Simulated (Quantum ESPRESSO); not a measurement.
# CaF2 (Fluorite): third-order response

Which lines does CaF2 (Fluorite) show in Raman and infrared spectra?

Program: Quantum ESPRESSO 8.0 development, patched. Level of theory: DFT LDA, scalar-relativistic, plane waves, PseudoDojo norm-conserving pseudopotentials. Results are calculated unless marked as measured.

**What experiment says.**

For CaF2, fluorite (Bridgman-grown crystal machined into a cylinder, 81 K), “Microwave characterisation of CaF2 at cryogenic temperatures using a dielectric resonator technique” (2012, arxiv:1209.0110) gives, by TE011 dielectric resonator: static dielectric constant (real relative permittivity at 29.25 GHz, 81 K) 6.505 ± 0.026 [Microwave value at 29.25 GHz; uncertainty dominated by sample dimensions].

Most raw output is cut from this account.

## Step 1: The starting structure

The structure is cubic, space group Fm-3m (No. 225). Conventional cell: a = 5.462 Å, b = 5.462 Å, c = 5.462 Å, α = 90.00°, β = 90.00°, γ = 90.00°. Ca has 8 F at 2.37 Å nearest. Nearest to F lie 4 Ca at 2.37 Å. Farther neighbours and most contacts between anions are not listed.

## Step 2: A probe with smearing

Before anything dear is run, a loose run with smearing shows whether this is a metal and how far the cell is from rest.

probe.in reads:

```
&control
   calculation = 'scf'
   prefix = 'x'
   outdir = './tmp'
   pseudo_dir = './pseudo'
   tprnfor = .true.
   tstress = .true.
   verbosity = 'high'
/
&system
   ibrav = 2
   celldm(1) = 10.32168409
   nat = 3
   ntyp = 2
   ecutwfc = 84.0
   occupations = 'smearing'
   smearing = 'gaussian'
   degauss = 0.01
/
&electrons
   conv_thr = 1.0d-07
   mixing_beta = 0.7
   electron_maxstep = 100
/
ATOMIC_SPECIES
 Ca     40.0780  Ca.upf
 F      18.9984  F.upf
ATOMIC_POSITIONS crystal
 Ca     0.000000000   0.000000000   0.000000000
 F      0.750000000   0.750000000   0.750000000
 F      0.250000000   0.250000000   0.250000000
K_POINTS automatic
 6 6 6 0 0 0
```

The run is started by

```
$ OMP_NUM_THREADS=1 mpirun -n 4 pw.x -nk 4 -in probe.in > probe.out
```

The job ended after 4.3 s (4 MPI ranks of Arm Neoverse V2, shared host; 17 s of CPU time).

This step gave:

```yaml
volume_per_atom: 13.58 Å³
pressure: -6.745 GPa
gap_on_the_k_mesh: 6.947 eV
```

A gap of 6.9 eV opens on this mesh, so the crystal is taken as an insulator; the start stands at -6.7 GPa.

## Step 3: Relaxing the cell and atoms

The relaxation runs at a cutoff a fifth above that of the response, since stress converges more slowly with the basis than frequencies do. Forces and stress are brought to rest with tight thresholds.

relax.in reads:

```
&control
   calculation = 'vc-relax'
   prefix = 'x'
   outdir = './tmp'
   pseudo_dir = './pseudo'
   tprnfor = .true.
   tstress = .true.
   forc_conv_thr = 2.0d-05
   etot_conv_thr = 1.0d-07
   nstep = 40
/
&system
   ibrav = 2
   celldm(1) = 10.32168409
   nat = 3
   ntyp = 2
   ecutwfc = 101
   occupations = 'fixed'
   nbnd = 14
/
&electrons
   conv_thr = 1.0d-11
   mixing_beta = 0.7
   electron_maxstep = 100
/
&ions
/
&cell
   press_conv_thr = 0.2
/
ATOMIC_SPECIES
 Ca     40.0780  Ca.upf
 F      18.9984  F.upf
ATOMIC_POSITIONS crystal
 Ca     0.000000000   0.000000000   0.000000000
 F      0.750000000   0.750000000   0.750000000
 F      0.250000000   0.250000000   0.250000000
K_POINTS automatic
 6 6 6 0 0 0
```

The run is started by

```
$ OMP_NUM_THREADS=1 mpirun -n 4 pw.x -nk 4 -in relax.in > relax.out
```

Run time: 28 s. Hardware: 4 MPI ranks.

The steps of the relaxation:

```
step  energy less that of the first step (eV)  largest force (eV/Å)  pressure (GPa)  volume (Å³)
   1                                   0.0000                0.0000           -6.71        40.74
   2                                  -0.0467                0.0000           -4.09        39.36
   3                                  -0.0689                0.0000            0.72        37.39
   4                                  -0.0695                0.0000           -0.06        37.67
   5                                  -0.0695                0.0000            0.00        37.65
   6                                  -0.0695                0.0000            0.00        37.65
   7                                  -0.0693                0.0000           -0.01        37.65
```

```
conventional cell, symmetrised  before  after  change
                         a (Å)   5.462  5.320  -2.6 %
                         b (Å)   5.462  5.320  -2.6 %
                         c (Å)   5.462  5.320  -2.6 %
              volume (Å³/atom)   13.58  12.55  -7.6 %
```

The relaxed structure:

```xyz
3
Lattice="-2.6602 0.0000 2.6602 0.0000 2.6602 2.6602 -2.6602 2.6602 0.0000" Properties=species:S:1:pos:R:3 pbc="T T T"
Ca    0.0000    0.0000    0.0000
F    -3.9903    3.9903    3.9903
F    -1.3301    1.3301    1.3301
```

The last row of the table of steps is pw.x's closing run on a basis chosen anew for the final cell, so its energy can jump.

Numbers from this step:

```
volume per atom   : 12.55 Å³
pressure          : -0.008 GPa
gap on the k-mesh : 7.427 eV
```

The volume changes by -7.6 % from the cell with which this run began.

## Step 4: Self-consistent run for the response

The response is built on this ground state, so it is converged far tighter than an energy would need. With a gap, occupations are fixed, which also allows the response to an electric field.

scf.in reads:

```
&control
   calculation = 'scf'
   prefix = 'x'
   outdir = './tmp'
   pseudo_dir = './pseudo'
   tprnfor = .true.
   tstress = .true.
/
&system
   ibrav = 2
   celldm(1) = 10.05414028
   nat = 3
   ntyp = 2
   ecutwfc = 84.0
   occupations = 'fixed'
   nbnd = 14
/
&electrons
   conv_thr = 1.0d-12
   mixing_beta = 0.7
   electron_maxstep = 100
/
ATOMIC_SPECIES
 Ca     40.0780  Ca.upf
 F      18.9984  F.upf
ATOMIC_POSITIONS crystal
 Ca     0.000000000   0.000000000   0.000000000
 F      0.750000000   0.750000000   0.750000000
 F      0.250000000   0.250000000   0.250000000
K_POINTS automatic
 8 8 8 0 0 0
```

The run is started by

```
$ OMP_NUM_THREADS=1 mpirun -n 4 pw.x -nk 4 -in scf.in > scf.out
```

It took 11 s on 4 MPI ranks.

This step gave:

| Property | Result |
| --- | --- |
| pressure | -0.01100 GPa |

The cell stands at -0.011 GPa, close enough for phonons.

## Step 5: Zone-centre response

At q = 0 one unit cell holds all displacements; symmetry groups them into irreducible representations that are solved one by one. The response to a field gives ε∞ and the Born charges, which polar modes need. Third-order response adds the Raman tensors.

ph.in reads:

```
phonons
&inputph
   prefix = 'x'
   outdir = './tmp'
   fildyn = 'g.dyn'
   tr2_ph = 1.0d-18
   epsil = .true.
   lraman = .true.
   elop = .true.
/
0.000000000000 0.000000000000 0.000000000000
```

The run is started by

```
$ OMP_NUM_THREADS=1 mpirun -n 4 ph.x -nk 4 -in ph.in > ph.out
```

Run time: 9 min. Hardware: 4 MPI ranks.

Read from the output:

| Item | Value |
| --- | --- |
| miss of the charge sum rule | 1.30e-4 e |
| largest acoustic frequency at the zone centre before the sum rule | -1.76 cm⁻¹ |
| highest optical zone-centre mode (no LO-TO term) | 339.6 cm⁻¹ |
| lowest optical zone-centre mode | 278.8 cm⁻¹ |
| mean high-frequency dielectric constant | 2.365 |
| largest Born charge in size (third of the trace) | 2.382 e |

Born charge (rows field, columns displacement), before the sum rule (e), principal values of the symmetric part by kind of site:

| atom | atoms with these values | low | middle | high | mean |
| --- | --- | --- | --- | --- | --- |
| Ca1 | 1 | 2.38 | 2.38 | 2.38 | 2.38 |
| F2 | 2 | -1.19 | -1.19 | -1.19 | -1.19 |

In full for Ca1:

```
2.38 0.00 0.00
0.00 2.38 0.00
0.00 0.00 2.38
```

High-frequency dielectric tensor:

```
2.36 0.00 0.00
0.00 2.36 0.00
0.00 0.00 2.36
```

The acoustic modes at Γ come out as far as 1.8 cm⁻¹ from zero, where they should vanish, a small numerical error; the Born charges miss their sum rule by 1.3e-4 e, which is good.

## Step 6: Modes with the sum rule

A rigid shift of the crystal must cost nothing, but grids and finite bases break this; the acoustic sum rule is imposed before the matrix is diagonalised again. With Born charges the intensities follow, and the static dielectric tensor.

dynmat.in reads:

```
&input
   fildyn = 'g.dyn'
   asr = 'simple'
   fileig = 'dynmat.eig'
   lperm = .true.
/
```

The run is started by

```
$ dynmat.x -in dynmat.in > dynmat.out
```

Wall time 0.5 s (1 thread).

Read from the output:

```yaml
mean_static_dielectric_constant: 7.255
```

Unit eigenvectors of the mass-weighted matrix after the sum rule; no LO-TO term. Modes at Γ, with each element's share of the kinetic energy:

```
mode  frequency (cm⁻¹)  symmetry  Ca %  F %
   1               0.0  acoustic    51   49
   2               0.0  acoustic    51   49
   3               0.0  acoustic    51   49
   4             278.8       T1u    49   51
   5             278.8       T1u    49   51
   6             278.8       T1u    49   51
   7             339.6       T2g     0  100
   8             339.6       T2g     0  100
   9             339.6       T2g     0  100
```

Displacements in mode 5 (278.8 cm⁻¹), the largest set to 1:
```
Ca1 -0.10 -0.07  0.95
F2   0.11  0.08 -1.00
F3   0.11  0.08 -1.00
```

Displacements in mode 8 (339.6 cm⁻¹), the largest set to 1:
```
Ca1  0.00  0.00  0.00
F2   0.05  0.08  1.00
F3  -0.05 -0.08 -1.00
```

Degenerate modes summed, no LO-TO term. Lines of the infrared spectrum (strongest = 100):

```csv
position (cm⁻¹),lines merged,label,"IR intensity, relative"
279,3,T1u,100
340,3,T2g,0.0
```

Degenerate modes summed. Raman lines, with heights relative to the strongest:

```
position (cm⁻¹)  lines merged  label  Raman activity, relative
            279             3    T1u                       0.0
            340             3    T2g                       100
```

Static dielectric tensor (ions relaxed, fixed cell):

```
7.26 0.00 0.00
0.00 7.26 0.00
0.00 0.00 7.26
```

The rule moves no optical mode by more than 0.1 cm⁻¹.

## Step 7: Sum rules set otherwise (asr crystal)

The rule can be imposed in more than one way; the choices should agree where the raw error is small.

dynmat.in reads:

```
&input
   fildyn = 'g.dyn'
   asr = 'crystal'
   fileig = 'dynmat.eig'
   lperm = .true.
/
```

The run is started by

```
$ dynmat.x -in dynmat.in > dynmat.out
```

The job ended after 0.45 s (1 thread).

Zone-centre frequencies as printed; negative means imaginary. Modes:

```
mode  frequency (cm⁻¹)
   1                 0
   2                 0
   3                 0
   4             278.8
   5             278.8
   6             278.8
   7             339.6
   8             339.6
   9             339.6
```

Against the first rule no mode moves by more than 0.1 cm⁻¹.

## Step 8: Sum rules set otherwise: a sum rule for molecules or wires on a crystal

This rule also removes rotations, which suits molecules and not a crystal; it is tried to see the harm.

dynmat.in reads:

```
&input
   fildyn = 'g.dyn'
   asr = 'zero-dim'
   fileig = 'dynmat.eig'
   lperm = .true.
/
```

The run is started by

```
$ dynmat.x -in dynmat.in > dynmat.out
```

The job ended after 0.45 s (1 thread).

The program raised no error, yet the settings are not those of a careful run.

The fault: a sum rule for molecules or wires on a crystal; 2 optical modes are projected out to zero frequency, as if they were rotations, and the static dielectric tensor is spoilt.

For a crystal the rule has to be 'simple' or 'crystal'.

Zone-centre frequencies as printed; negative means imaginary. Modes:

```
mode  frequency (cm⁻¹)
   1                 0
   2                 0
   3                 0
   4                 0
   5                 0
   6             278.8
   7             315.6
   8             315.6
   9             339.6
```

## Step 9: The LO-TO splitting (1 0 0)

A longitudinal polar mode sets up a macroscopic field that stiffens it; the term hangs on the direction from which q goes to zero.

dynmat.in reads:

```
&input
   fildyn = 'g.dyn'
   asr = 'simple'
   fileig = 'dynmat.eig'
   q(1) = 1.0
   q(2) = 0.0
   q(3) = 0.0
/
```

The run is started by

```
$ dynmat.x -in dynmat.in > dynmat.out
```

Wall time 0.45 s (1 thread).

Read from the output:

- highest mode moved by the LO-TO term: 488.4 cm⁻¹

Zone-centre frequencies as printed; negative means imaginary. Modes:

```csv
mode,frequency (cm⁻¹)
1,0
2,0
3,0
4,278.8
5,278.8
6,339.6
7,339.6
8,339.6
9,488.4
```

The field moves one mode, from 279 to 488 cm⁻¹; the others stay.

## Step 10: Summary of results

```
space group after relaxation                                           : Fm-3m
volume per atom                                                        : 12.6 Å³
gap on the k-mesh                                                      : 7.43 eV
highest optical zone-centre mode (no LO-TO term)                       : 339.6 cm⁻¹
lowest optical zone-centre mode                                        : 278.8 cm⁻¹
highest mode moved by the LO-TO term                                   : 488.4 cm⁻¹
mean high-frequency dielectric constant                                : 2.36
largest Born charge in size (third of the trace)                       : 2.38 e
mean static dielectric constant                                        : 7.26
imaginary optical modes at the zone centre (no q mesh in this session) : none
```

The largest Raman activity of CaF2 (Fluorite) lies at 340 cm⁻¹ and the strongest infrared line at 279 cm⁻¹ (transverse modes). At the LDA level the optical modes of CaF2 (Fluorite) at the zone centre (no LO-TO term) run from 279 to 340 cm⁻¹. Along the directions run, the highest mode that the macroscopic field moves lies at 488 cm⁻¹. Lattice motion raises the mean dielectric constant from 2.365 to 7.255. The Born charge of Ca is 2.382 e against a formal charge of +2, somewhat above it. Of the 6 optical modes, 3 are infrared active alone and 3 are Raman active alone; inversion symmetry keeps the two sets apart. These are harmonic frequencies at zero temperature: anharmonic shifts and linewidths and thermal expansion are left out. The build is a development version in which the Raman tensors of release 7.5 are mended; dynmat.x leaves out the electro-optic term of LO lines.

Calculation against experiment:

| quantity | measured | LDA PseudoDojo norm-conserving, Quantum ESPRESSO |
| --- | --- | --- |
| static dielectric constant (mean of the tensor) | 6.505 | 7.26 (+11.5 %) |

Measured values from arxiv:1209.0110 (2012).

**Verdict.** The static dielectric constant is off by +11.5 %: fair agreement. The grades are ours: good and fair within 10 and 25 % for the static dielectric constant. For static dielectric constant the calculation has a static lattice, without zero-point motion or thermal expansion (measured at up to 81 K).

[Host names and launcher messages were left out of these logs when they were recorded.]

[Logs are printed without paths, hosts, clocks, repeated set-up lines and the standing remarks that a program may print on its own settings, such as how far it seeks lower states.]

[Hosts, paths, dates, database ids (printed as entryN), source tags and the programs' standing remarks are cut or masked in the printed files.]
